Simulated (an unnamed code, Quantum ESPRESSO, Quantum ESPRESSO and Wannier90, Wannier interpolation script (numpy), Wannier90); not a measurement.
# InBi: intrinsic spin Hall effect

How well does InBi turn a charge current into a spin current?

Main program and level: Quantum ESPRESSO and Wannier90; PBE, plane waves, spinors with spin–orbit coupling; Wannier interpolation.

This is a report of a sequence of runs, with most program output left out.

## (1) Set-up

The structure is cubic, space group F-43m (No. 216). Conventional cell: a = 6.767 Å, b = 6.767 Å, c = 6.767 Å, α = 90.00°, β = 90.00°, γ = 90.00°. Nearest to In lie 4 Bi at 2.93 Å. Nearest to Bi lie 4 In at 2.93 Å. Farther neighbours are not listed.

The cell is taken from the Materials Project. The cell comes from a database of computed structures and need not be a phase that has been made.

## (2) SCF on spinors

Without spin–orbit coupling the spin Hall conductivity of a non-magnetic crystal vanishes, so the run uses two-component states. It also sets the energy scale for the windows of the Wannier step.

The input, scf.in:

```
&control
  calculation = 'scf', prefix = 'w', outdir = './tmp', pseudo_dir = './pseudo'
/
&system
  ibrav = 0, nat = 2, ntyp = 2
  ecutwfc = 60
  occupations = 'smearing', smearing = 'fd', degauss = 0.003675
  nbnd = 39
  noncolin = .true., lspinorb = .true.
/
&electrons
  conv_thr = 1e-09, mixing_beta = 0.4, mixing_mode = 'local-TF', electron_maxstep = 100
/
CELL_PARAMETERS angstrom
 0.00000000 3.38353831 3.38353831
 3.38353831 0.00000000 3.38353831
 3.38353831 3.38353831 0.00000000
ATOMIC_SPECIES
 In 1.0 In.upf
 Bi 1.0 Bi.upf
ATOMIC_POSITIONS crystal
 In 0.00000000 0.00000000 0.00000000
 Bi 0.25000000 0.25000000 0.25000000
K_POINTS automatic
 4 4 4 0 0 0
```

Started as:

```
$ OMP_NUM_THREADS=1 mpirun -n 2 pw.x -nk 2 -in scf.in > scf.out
```

Run time: 23 s. Hardware: 2 MPI ranks of Arm Neoverse V2, shared host; 45 s of CPU time.

Numbers from this step:

```
Fermi energy : 7.199 eV
```

The run, held to time reversal, converged; its Fermi energy lies at 7.20 eV on this program's zero.

## (3) States along a path

A path that lies mostly off the mesh serves as the test of the interpolation.

The input, bands.in:

```
&control
  calculation = 'bands', prefix = 'w', outdir = './tmp', pseudo_dir = './pseudo', verbosity = 'low'
/
&system
  ibrav = 0, nat = 2, ntyp = 2
  ecutwfc = 60
  occupations = 'smearing', smearing = 'fd', degauss = 0.003675
  nbnd = 39
  noncolin = .true., lspinorb = .true.
/
&electrons
  conv_thr = 1e-09, mixing_beta = 0.4, mixing_mode = 'local-TF', electron_maxstep = 100, diago_full_acc = .true.
/
CELL_PARAMETERS angstrom
 0.00000000 3.38353831 3.38353831
 3.38353831 0.00000000 3.38353831
 3.38353831 3.38353831 0.00000000
ATOMIC_SPECIES
 In 1.0 In.upf
 Bi 1.0 Bi.upf
ATOMIC_POSITIONS crystal
 In 0.00000000 0.00000000 0.00000000
 Bi 0.25000000 0.25000000 0.25000000
K_POINTS crystal_b
6
 0.00000000 0.00000000 0.00000000 10
 -0.50000000 -0.50000000 0.00000000 10
 -0.37500000 -0.37500000 0.25000000 10
 -0.37500000 -0.00000000 0.37500000 10
 0.00000000 0.00000000 0.00000000 10
 0.00000000 0.00000000 0.50000000 10
```

Started as:

```
$ OMP_NUM_THREADS=1 mpirun -n 2 pw.x -nk 2 -in bands.in > bands.out
```

Run time: 2.1 min. Hardware: 2 MPI ranks; 4.3 min of CPU time.

## (4) States on the Wannier mesh

This interface needs every point of a uniform mesh, without symmetry, and many empty states for the outer window.

The input, nscf.in:

```
&control
  calculation = 'nscf', prefix = 'w', outdir = './tmp', pseudo_dir = './pseudo', verbosity = 'low'
/
&system
  ibrav = 0, nat = 2, ntyp = 2
  ecutwfc = 60
  occupations = 'smearing', smearing = 'fd', degauss = 0.003675
  nbnd = 46
  noncolin = .true., lspinorb = .true.
  nosym = .true., noinv = .true.
/
&electrons
  conv_thr = 1e-09, mixing_beta = 0.4, mixing_mode = 'local-TF', electron_maxstep = 100, diago_full_acc = .true.
/
CELL_PARAMETERS angstrom
 0.00000000 3.38353831 3.38353831
 3.38353831 0.00000000 3.38353831
 3.38353831 3.38353831 0.00000000
ATOMIC_SPECIES
 In 1.0 In.upf
 Bi 1.0 Bi.upf
ATOMIC_POSITIONS crystal
 In 0.00000000 0.00000000 0.00000000
 Bi 0.25000000 0.25000000 0.25000000
K_POINTS crystal
64
 0.0000000000 0.0000000000 0.0000000000 0.01562500
 0.0000000000 0.0000000000 0.2500000000 0.01562500
 0.0000000000 0.0000000000 0.5000000000 0.01562500
 ... (the rest of the uniform mesh)
```

Started as:

```
$ OMP_NUM_THREADS=1 mpirun -n 2 pw.x -nk 2 -in nscf.in > nscf.out
```

Elapsed: 3.3 min, on 2 MPI ranks; 6.5 min of CPU time.

## (5) Overlaps, projections and spin matrices

Overlaps between neighbouring points give spreads and the position operator; the spin matrices serve the spin current.

The input, pw2wan.in:

```
&inputpp
  outdir = './tmp', prefix = 'w', seedname = 'w'
  write_mmn = .true., write_amn = .true., write_spn = .true., spn_formatted = .true.
/
```

Started as:

```
$ OMP_NUM_THREADS=1 mpirun -n 2 pw2wannier90.x -in pw2wan.in > pw2wannier90.out
```

It took 28 s on 2 MPI ranks; 56 s of CPU time.

## (6) Wannier90

The subspace is chosen for smoothness across the zone with the frozen states kept; with no localisation steps the functions are the projections of the trial orbitals on that subspace.

The input, w.win:

```
num_wann = 16
num_bands = 26
exclude_bands = 1-20
dis_win_max = 15.51
dis_froz_max = 10.08
dis_num_iter = 100
dis_conv_tol = 1e-7
dis_mix_ratio = 0.8
num_iter = 0
conv_tol = 1e-6
conv_window = 4
num_print_cycles = 50
guiding_centres = true
spinors = true
spn_formatted = true
write_u_matrices = true
begin projections
f=0.000000,0.000000,0.000000:s;p
f=0.250000,0.250000,0.250000:s;p
end projections
begin unit_cell_cart
ang
 0.00000000 3.38353831 3.38353831
 3.38353831 0.00000000 3.38353831
 3.38353831 3.38353831 0.00000000
end unit_cell_cart
begin atoms_frac
In 0.00000000 0.00000000 0.00000000
Bi 0.25000000 0.25000000 0.25000000
end atoms_frac
mp_grid = 4 4 4
begin kpoints
 0.0000000000 0.0000000000 0.0000000000
 0.0000000000 0.0000000000 0.2500000000
 0.0000000000 0.0000000000 0.5000000000
 ... (the rest of the uniform mesh)
end kpoints
```

Started as:

```
$ OMP_NUM_THREADS=1 mpirun -n 2 wannier90.x w > wannier90.out
```

Numbers from this step:

* gauge-invariant spread: 35.45 Å²
* diagonal spread: 0.2399 Å²
* off-diagonal spread: 17.60 Å²
* total spread: 53.30 Å²

## (7) Check of the interpolation

Before any sum the model is held against the path.

The input, w.win:

```
(the same file with)
geninterp = true
```

Started as:

```
$ OMP_NUM_THREADS=1 postw90.x w > geninterp.out
```

Wannier model against the run's bands. Electronic bands along the path, in eV, zero at the Fermi level; # counts the bands kept:

| point | #3 | #4 | #5 | #6 | #7 | #8 | #9 | #10 |
| --- | --- | --- | --- | --- | --- | --- | --- | --- |
| Γ | -1.53 | -1.53 | 0.60 | 0.60 | 0.60 | 0.60 | 2.47 | 2.47 |
| halfway | -1.95 | -1.95 | -0.97 | -0.97 | 1.43 | 1.43 | 1.88 | 1.88 |
| X | -2.61 | -2.61 | -1.79 | -1.79 | 1.10 | 1.10 | 1.22 | 1.22 |
| halfway | -3.02 | -2.44 | -1.99 | -1.78 | 1.01 | 1.11 | 1.82 | 2.12 |
| U | -3.36 | -2.51 | -1.92 | -1.62 | 0.98 | 1.22 | 3.02 | 3.56 |
| halfway | -3.41 | -2.45 | -2.26 | -1.91 | 2.00 | 2.72 | 3.42 | 3.59 |
| K | -3.36 | -2.51 | -1.92 | -1.62 | 0.98 | 1.22 | 3.02 | 3.56 |
| halfway | -2.61 | -1.84 | -0.83 | -0.52 | 1.09 | 1.48 | 3.42 | 3.55 |
| Γ | -1.53 | -1.53 | 0.60 | 0.60 | 0.60 | 0.60 | 2.47 | 2.47 |
| halfway | -1.43 | -1.43 | -0.03 | -0.03 | 0.21 | 0.21 | 3.29 | 3.29 |
| L | -1.73 | -1.73 | -0.43 | -0.43 | -0.16 | -0.16 | 3.50 | 3.50 |

The same for DFT:

| point | #3 | #4 | #5 | #6 | #7 | #8 | #9 | #10 |
| --- | --- | --- | --- | --- | --- | --- | --- | --- |
| Γ | -1.53 | -1.53 | 0.60 | 0.60 | 0.60 | 0.60 | 2.47 | 2.47 |
| X | -2.61 | -2.61 | -1.79 | -1.79 | 1.10 | 1.10 | 1.22 | 1.22 |
| U | -3.44 | -2.65 | -1.91 | -1.68 | 1.28 | 1.36 | 3.02 | 3.55 |
| K | -3.44 | -2.65 | -1.91 | -1.68 | 1.28 | 1.36 | 3.02 | 3.55 |
| Γ | -1.53 | -1.53 | 0.60 | 0.60 | 0.60 | 0.60 | 2.47 | 2.47 |
| L | -1.73 | -1.73 | -0.43 | -0.43 | -0.16 | -0.16 | 3.47 | 3.47 |

Numbers from this step:

| Quantity | Value |
| --- | --- |
| miss along the path near the Fermi energy, r.m.s. | 0.0644 eV |
| miss along the path near the Fermi energy, largest | 0.2931 eV |

## (8) Interpolation on dense meshes

The spin Berry curvature peaks sharply where spin–orbit coupling splits states near the Fermi energy, so the sum is repeated on finer meshes, and a temperature smooths the occupation step.

A script takes Wannier90's subspace and gauge as they are, with no iterations of its own, and reads the exact spin matrices. Pairs of states closer than 0.02 eV are damped in the spin and orbital sums (the key broadening serves the optics alone). Meshes are rounded to multiples of the Wannier mesh, and the results are averaged over the point group, which imposes its zeros and equalities. 

The input, berry.in:

```
seed = w
model = wannier90
reduce_mesh = true
fermi_energy = 7.19858
temperature = 300
threads = 2
electrons = 8
meshes = 24 24 24  52 52 52  80 80 80
outer_window = -4.46 15.51
frozen_window = -4.46 10.08
broadening = 0.1
plane = -0.5 -0.5 -0.0  1 0 0  0 1 0
plane_points = 61
node_window = 0.2
node_mesh = 14
```

Started as:

```
$ python berry.py berry.in
```

Run time: 12 s. Hardware: 2 threads; peak memory 0.12 GiB; 22 s of CPU time.

The model misses the run's bands near the Fermi energy by more than 50 meV r.m.s. or 400 meV, so its sums are not taken as properties.

Numbers from this step:

```
least singular value of the projections            : 0.3183
miss along the path near the Fermi energy, r.m.s.  : 0.0644 eV
miss along the path near the Fermi energy, largest : 0.2931 eV
```

## (9) Spin Hall conductivity by postw90

postw90 gives one component by its own formula, as a check of size and sign.

The input, w.win:

```
(the same file with)
berry = true
berry_task = shc
shc_method = qiao
berry_kmesh = 28 28 28
shc_alpha = 1
shc_beta = 2
shc_gamma = 3
kubo_adpt_smr = false
kubo_smr_fixed_en_width = 0.05
fermi_energy_min = 6.1986
fermi_energy_max = 8.1986
fermi_energy_step = 0.1
```

Started as:

```
$ OMP_NUM_THREADS=1 mpirun -n 2 postw90.x w > shc.out
```

T = 0 K, mesh [28, 28, 28]. Spin Hall conductivity, z:xy against shift of the Fermi energy, zero at the Fermi energy typed for the model:

| shift of the Fermi energy (eV) | spin Hall conductivity, z:xy ((hbar/e) S/cm) |
| --- | --- |
| -1.000 | 821 |
| -0.900 | 822 |
| -0.800 | 803 |
| -0.700 | 718 |
| -0.600 | 875 |
| -0.500 | 635 |
| -0.400 | 547 |
| -0.300 | 434 |
| -0.200 | 349 |
| -0.100 | 278 |
| 0.000 | 270 |
| 0.100 | 70 |
| 0.200 | 121 |
| 0.300 | 141 |
| 0.400 | 60.4 |
| 0.500 | 55.6 |
| 0.600 | 35.2 |
| 0.700 | -93.7 |
| 0.800 | -124 |
| 0.900 | -151 |
| 1.000 | -89.3 |

The scan is centred on the Fermi energy typed for the model. At zero temperature and on this coarse mesh it is a rough check.

## (10) Results

```
Hall conductivities : none obtained
```

In words: No Hall value is taken from this chain: the model missed its limits, as told above.

[Logs and program files are shortened in this print: banners, set-up blocks, solver, clock and traceback lines can be left out without a mark of their own.]

[Logs are printed without paths, hosts, clocks, repeated set-up lines and the standing remarks that a program may print on its own settings, such as how far it seeks lower states.]

[Hosts, paths, dates, database ids (printed as entryN), source tags and the programs' standing remarks are cut or masked in the printed files.]

[Where a cell is said to come from a database of computed structures, the database is the Materials Project.]

[Lattice constants of own cells that a recipe calls measured were typed without a cited source.]

[This study's Quantum ESPRESSO runs used version 7.5.]
